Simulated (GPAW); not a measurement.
# NbC (Niobocarbide): optical spectrum from first principles

Aim: the dielectric function of NbC (Niobocarbide), and the optical constants that follow from it.

Main program and level: GPAW 26.7.0; DFT, PBE, plane-wave PAW (GPAW data sets), scalar-relativistic, RPA, optical limit.

## 1. The structure

Symmetry: Fm-3m, No. 225, cubic system. Conventional cell: a = 4.469 Å, b = 4.469 Å, c = 4.469 Å, α = 90.00°, β = 90.00°, γ = 90.00°. Nb has 6 C at 2.23 Å nearest. Nearest to C lie 6 Nb at 2.23 Å. Farther neighbours are not listed.

Coordinates:

```xyz
2
Lattice="0.0000 2.2346 2.2346 2.2346 0.0000 2.2346 2.2346 2.2346 0.0000" Properties=species:S:1:pos:R:3 pbc="T T T"
Nb    0.0000    0.0000    0.0000
C     2.2346    2.2346    2.2346
```

## 2. Bands for the response

The response needs many more empty bands than the density does.

This step: DFT, PBE, plane-wave PAW (GPAW data sets), scalar-relativistic, bands at fixed density (GPAW 26.7.0).

nscf.py reads:

```python
from ase.dft.bandgap import bandgap
from gpaw import GPAW, FermiDirac

calc = GPAW('gs.gpw').fixed_density(kpts={'size': (17, 17, 17), 'gamma': True}, nbands=29, convergence={'bands': 23},
                                    occupations=FermiDirac(0.05), txt='nscf.txt')
print('gap (eV)', bandgap(calc, output=None)[0])
print('direct gap (eV)', bandgap(calc, direct=True, output=None)[0])
print('top band over the Fermi level (eV)', min(calc.get_eigenvalues(kpt=k)[22] for k in range(len(calc.get_ibz_k_points()))) - calc.get_fermi_level())
calc.write('full.gpw', mode='all')
```

Command:

```
$ OMP_NUM_THREADS=1 python nscf.py
```

Numbers of over 12 decimals in the logs are rounded to 6 here.

The log of the run:

```text
Diagonalizing LCAO Hamiltonian
Converting LCAO to pw mode
convergence criteria:
- Maximum integral of absolute [eigenst]ate change: 4e-08 eV^2 / valence electron
maximum number of iterations: 150

SCF iterations
|iter     |      energy | eigst |  dens |
|iter:   1||             | +2.69 |       |
|iter:   2||             | +0.70 |       |
|iter:   3||             | -1.35 |       |
|iter:   4||             | -3.13 |       |
|iter:   5||             | -5.16 |       |
|iter:   6||             | -6.81 |       |
|iter:   7||             | -7.88c|       |
SCF steps: 7
  __  _  _
 | _ |_)|_||  |
 |__||  | ||/\| - 26.7.0

Versions:
  Python: 3.12.14
  ASE:    3.29.0
  Numpy:  2.5.5
  Scipy:  1.18.1
  Libxc:  7.0.0

Input parameters:
  mode=PW(ecut=500.0),
  convergence={'bands': 23},
  gpts=array([18, 18, 18]),
  kpts=MonkhorstPack(size=(17, 17, 17), gamma=True),
  maxiter=150,
  nbands=29,
  occupations=Occupations(name='fermi-dirac', width=0.05, fixmagmom=False),
  parallel={},
  xc=XC(name='PBE')

--- standard output ---
gap (eV) 0.0
direct gap (eV) 0.0
top band over the Fermi level (eV) 27.938847
```

Run time: 52 s. Hardware: 1 thread of Arm Neoverse V1, shared host; peak memory 0.2 GiB.

## 3. Dielectric function, RPA

Transitions between filled and empty bands, summed over the zone, give the optical response, so mesh, band count and broadening shape it.

The induced potential is part of this response.

This step: DFT, PBE, plane-wave PAW (GPAW data sets), scalar-relativistic, RPA, optical limit (GPAW 26.7.0).

df.py reads:

```python
from gpaw.response.df import DielectricFunction

df = DielectricFunction('full.gpw', frequencies={'type': 'nonlinear', 'domega0': 0.03, 'omega2': 8},
                        ecut=50,
                        eta=0.15,
                        nbands=23,
                        rate=0.05,
                        txt='df.txt')
for direction in ['x']:
    df.get_dielectric_function(xc='RPA', direction=direction, filename=f'df_{direction}.csv')
```

Command:

```
$ OMP_NUM_THREADS=1 python df.py
```

The log of the run:

```text
Using integrator: PointIntegrator
NonLinearFrequencyDescriptor(from 0.000 to 89.005 eV, 530 points)
Nonperiodic BCs:  [False False False]
Using integrator: PointIntegrator
NonLinearFrequencyDescriptor(from 0.000 to 89.005 eV, 530 points)
Nonperiodic BCs:  [False False False]
Using integrator: PointIntegrator

Calculating chi0 body with:
    Ground state adapter containing:
    Number of spins: 1
    Number of kpoints: 4913
    Number of irreducible kpoints: 165
    Number of completely occupied states: 8
    Number of partially occupied states: 13

    Linear response parametrization:
    q_c: [0.0, 0.0, 0.0]
    Number of frequency points: 530
    Planewave cutoff: 50.0
    Number of bands: 23
    Number of planewaves: 15
    Broadening (eta): 0.15

Integrating chi0 body.

Symmetries of q_c:
    Direct symmetries (Uq -> q): 48
    Indirect symmetries (TUq -> q): 0
In total 48 allowed symmetries.

165 groups of equivalent kpoints. 96.641563% reduction.

Integral kind: spectral function

Calculating chi0 optical extensions with:
    Ground state adapter containing:
    Number of spins: 1
    Number of kpoints: 4913
    Number of irreducible kpoints: 165
    Number of completely occupied states: 8
    Number of partially occupied states: 13

    Linear response parametrization:
    Number of frequency points: 530
    Planewave cutoff: 50.0
    Number of bands: 23
    Number of planewaves: 15
    Broadening (eta): 0.15
Integrating chi0 head and wings.

Symmetries of q_c:
    Direct symmetries (Uq -> q): 48
    Indirect symmetries (TUq -> q): 0
In total 48 allowed symmetries.

165 groups of equivalent kpoints. 96.641563% reduction.

Integral kind: spectral function wings

Calculating drude chi0 with:
    Number of frequency points:530
    Plasma frequency decay rate: 0.05 eV

    Ground state adapter containing:
    Number of spins: 1
    Number of kpoints: 4913
    Number of irreducible kpoints: 165
    Number of completely occupied states: 8
    Number of partially occupied states: 13

Symmetries of q_c:
    Direct symmetries (Uq -> q): 48
    Indirect symmetries (TUq -> q): 0
In total 48 allowed symmetries.

165 groups of equivalent kpoints. 96.641563% reduction.

Integral kind: intraband
Plasma frequency:
[[5.87-0.j 0.  +0.j 0.  -0.j]
 [0.  +0.j 5.87-0.j 0.  -0.j]
 [0.  -0.j 0.  -0.j 5.87-0.j]]
```

It took 18 s on 1 thread; peak memory 0.23 GiB.

Some rows of df_x.csv (energy; Re and Im without local fields; Re and Im with them):

```text
0.000000, 13805.862412, -0.000000, 13805.792459, -0.000000
0.460735, -127.143686, 43.286585, -127.216967, 43.286141
0.943989, -28.805283, 13.890226, -28.870468, 13.887647
1.451455, -3.208036, 9.218806, -3.266873, 9.208581
1.984998, 4.257627, 7.982264, 4.187881, 7.983640
2.546682, 6.445790, 9.370748, 6.357326, 9.372578
3.138794, 11.430160, 9.657539, 11.347191, 9.608518
3.763875, 5.083335, 13.245607, 5.150802, 13.321367
4.424758, 2.319088, 14.573882, 2.278277, 14.715183
5.124608, 1.193679, 10.628452, 1.029403, 10.664571
5.866977, 0.878319, 10.430651, 0.740739, 10.411369
6.655862, -1.753017, 8.590942, -1.827850, 8.511975
7.495775, 0.623341, 9.210364, 0.734483, 9.167403
8.391833, -2.674106, 4.612071, -2.771377, 4.751337
9.349861, -1.309541, 3.973612, -1.437126, 4.037313
10.376517, -1.459304, 4.682575, -1.663930, 4.832272
11.479449, -0.945527, 4.225098, -1.316846, 4.143167
12.667487, -1.225692, 2.540871, -1.562571, 2.294581
13.950874, -1.437246, 2.413794, -1.318476, 2.009430
```

The Im ε, E ∥ x has structure finer than the step of the table below, so its rows give means over 0.5 eV, whole bins alone (the curve runs from 0.305 to 14.0 eV). Peaks (eV: height): 3.59: 15.0, 4.29: 15.3, 7.67: 11.1.

Sum at mesh points, not converged in k. Table of Im ε, E ∥ x by photon energy; means over each step:

```csv
photon energy (eV),"Im ε, E ∥ x"
1.0,13.7
1.5,8.72
2.0,8.05
2.5,8.75
3.0,8.96
3.5,14.3
4.0,13.6
4.5,14.0
5.0,11.3
5.5,10.5
6.0,10.4
6.5,9.46
7.0,7.27
7.5,9.15
8.0,7.12
8.5,4.77
9.0,4.33
9.5,3.97
10.0,4.54
10.5,4.36
11.0,3.53
11.5,4.03
12.0,3.17
12.5,2.31
13.0,2.20
13.5,2.08
```

Values under 1 per cm are given as 1; sum at mesh points, not converged in k. Table of absorption coefficient, E ∥ x by photon energy:

photon energy (eV), log10 absorption coefficient, E ∥ x (1/cm) and a bar from the least value:
```
    0.492        5.7 ########
    1.010        5.7 #######
    1.486        5.6 ###
    1.985        5.5 
    2.508        5.6 ####
    3.018        5.6 ###
    3.510        5.9 #############
    3.980        5.9 ###############
    4.516        6.1 ####################
    4.981        6.1 ####################
    5.515        6.1 ######################
    6.021        6.1 #######################
    6.494        6.2 #########################
    6.985        6.2 ########################
    7.496        6.2 #########################
    8.026        6.3 #############################
    8.516        6.2 ##########################
    9.023        6.2 ##########################
    9.483        6.2 #########################
   10.026        6.2 ##########################
   10.519        6.3 #############################
   11.029        6.2 ###########################
   11.479        6.3 #############################
   12.023        6.3 ##############################
   12.504        6.3 ############################
   13.000        6.3 ############################
   13.512        6.3 ############################
```

The reflectivity at normal incidence, E ∥ x has structure finer than the step of the table below, so its rows give means over 0.5 eV, whole bins alone (the curve runs from 0.305 to 14.0 eV). Peaks (eV: height): 3.64: 43.9, 4.42: 46.1, 6.39: 46.5, 8.03: 55.1, 10.52: 42.6, 12.18: 48.1.

Sum at mesh points, not converged in k. The reflectivity at normal incidence, E ∥ x by photon energy; means over each step:

photon energy (eV), reflectivity at normal incidence, E ∥ x (%) and a bar from the least value:
```
      1.0       81.6 ##############################
      1.5       47.5 #########
      2.0       32.7 
      2.5       33.7 #
      3.0       35.3 ##
      3.5       43.0 ######
      4.0       42.2 ######
      4.5       45.4 ########
      5.0       42.8 ######
      5.5       41.6 #####
      6.0       42.1 ######
      6.5       45.4 ########
      7.0       40.4 #####
      7.5       40.8 #####
      8.0       53.5 #############
      8.5       45.4 ########
      9.0       41.8 ######
      9.5       35.9 ##
     10.0       34.4 #
     10.5       40.9 #####
     11.0       37.2 ###
     11.5       38.1 ###
     12.0       47.0 #########
     12.5       44.7 #######
     13.0       39.9 ####
     13.5       39.4 ####
```

The loss function −Im 1/ε at q → 0, E ∥ x has structure finer than the step of the table below, so its rows give means over 0.5 eV, whole bins alone (the curve runs from 0.305 to 14.0 eV). Peaks (eV: height): 1.70: 0.126, 7.15: 0.147, 9.62: 0.242, 11.03: 0.254, 13.69: 0.367.

Sum at mesh points, not converged in k. The loss function −Im 1/ε at q → 0, E ∥ x by energy loss; means over each step:

energy loss (eV), loss function −Im 1/ε at q → 0, E ∥ x and a bar:
```
      1.0      0.023 
      1.5      0.102 #######
      2.0      0.098 #######
      2.5      0.073 #####
      3.0      0.053 ###
      3.5      0.053 ###
      4.0      0.063 ####
      4.5      0.070 ####
      5.0      0.088 ######
      5.5      0.094 #######
      6.0      0.095 #######
      6.5      0.103 ########
      7.0      0.135 ###########
      7.5      0.110 ########
      8.0      0.105 ########
      8.5      0.164 #############
      9.0      0.193 ################
      9.5      0.230 ####################
     10.0      0.213 ##################
     10.5      0.195 ################
     11.0      0.245 #####################
     11.5      0.219 ##################
     12.0      0.204 #################
     12.5      0.270 #######################
     13.0      0.323 ############################
     13.5      0.341 ##############################
```

The Im ε, E ∥ x has structure finer than the step of the table below, so its rows give means over 0.5 eV, whole bins alone (the curve runs from 0.305 to 14.0 eV). Peaks (eV: height): without local fields 3.59: 15.0, 4.29: 15.2, 7.67: 11.0; with local fields 3.59: 15.0, 4.29: 15.3, 7.67: 11.1.

Sum at mesh points, not converged in k. Im ε, E ∥ x against photon energy; means over each step:

```
photon energy (eV)  without local fields  with local fields
               1.0                  13.7               13.7
               1.5                  8.72               8.72
               2.0                  8.05               8.05
               2.5                  8.75               8.75
               3.0                  9.00               8.96
               3.5                  14.4               14.3
               4.0                  13.5               13.6
               4.5                  13.9               14.0
               5.0                  11.3               11.3
               5.5                  10.5               10.5
               6.0                  10.5               10.4
               6.5                  9.53               9.46
               7.0                  7.36               7.27
               7.5                  9.18               9.15
               8.0                  6.98               7.12
               8.5                  4.64               4.77
               9.0                  4.25               4.33
               9.5                  3.90               3.97
              10.0                  4.42               4.54
              10.5                  4.21               4.36
              11.0                  3.47               3.53
              11.5                  4.10               4.03
              12.0                  3.29               3.17
              12.5                  2.51               2.31
              13.0                  2.50               2.20
              13.5                  2.56               2.08
```

Optical constants at common wavelengths, from n + ik = √ε:

```csv
wavelength (nm),n,k,R (%),1/α
633,2.53,1.568,32.2,32 nm
532,2.89,1.439,32.8,29 nm
450,3.01,1.347,32.7,27 nm
405,3.42,1.252,35.2,26 nm
308,3.22,2.041,41.4,12 nm
248,2.43,2.281,42.7,8.7 nm
193,2.03,2.437,46.3,6.3 nm
```

In reflection the computed colour is grey: x = 0.309, y = 0.329, luminous reflectivity 33 %.

## 4. What came out

What this shows: At this level (PBE, RPA) NbC is a metal. The mesh is too coarse to trust the carriers' weight, the reflectivity or the colour to better than tens of per cent. In reflection the computed colour is grey: x = 0.309, y = 0.329, luminous reflectivity 33 %. The carriers' damping of 0.05 eV is typed, not computed; it shapes the response at the lowest energies. In this version of GPAW the matrix elements of the optical limit are incomplete, which can lower ε − 1 by up to a tenth where first-row anions or d states rule, and shift it by more in d metals. GPAW's carrier term has the form −ωp²/(ω + i·rate)², which damps like twice the rate and fails at low energy, so the curves leave the lowest energies out. The sum runs over mesh points 0.14 Å⁻¹ apart with no interpolation, so peaks are partly noise of the mesh, and the Drude plasma energy, a sum over the Fermi surface, isn't converged.

[Machine, clock and banner lines and Python warnings are left out of the logs.]

[Logs are printed without paths, hosts, clocks, repeated set-up lines and the standing remarks that a program may print on its own settings, such as how far it seeks lower states.]

[Hosts, paths, dates, database ids (printed as entryN), source tags and the programs' standing remarks are cut or masked in the printed files.]
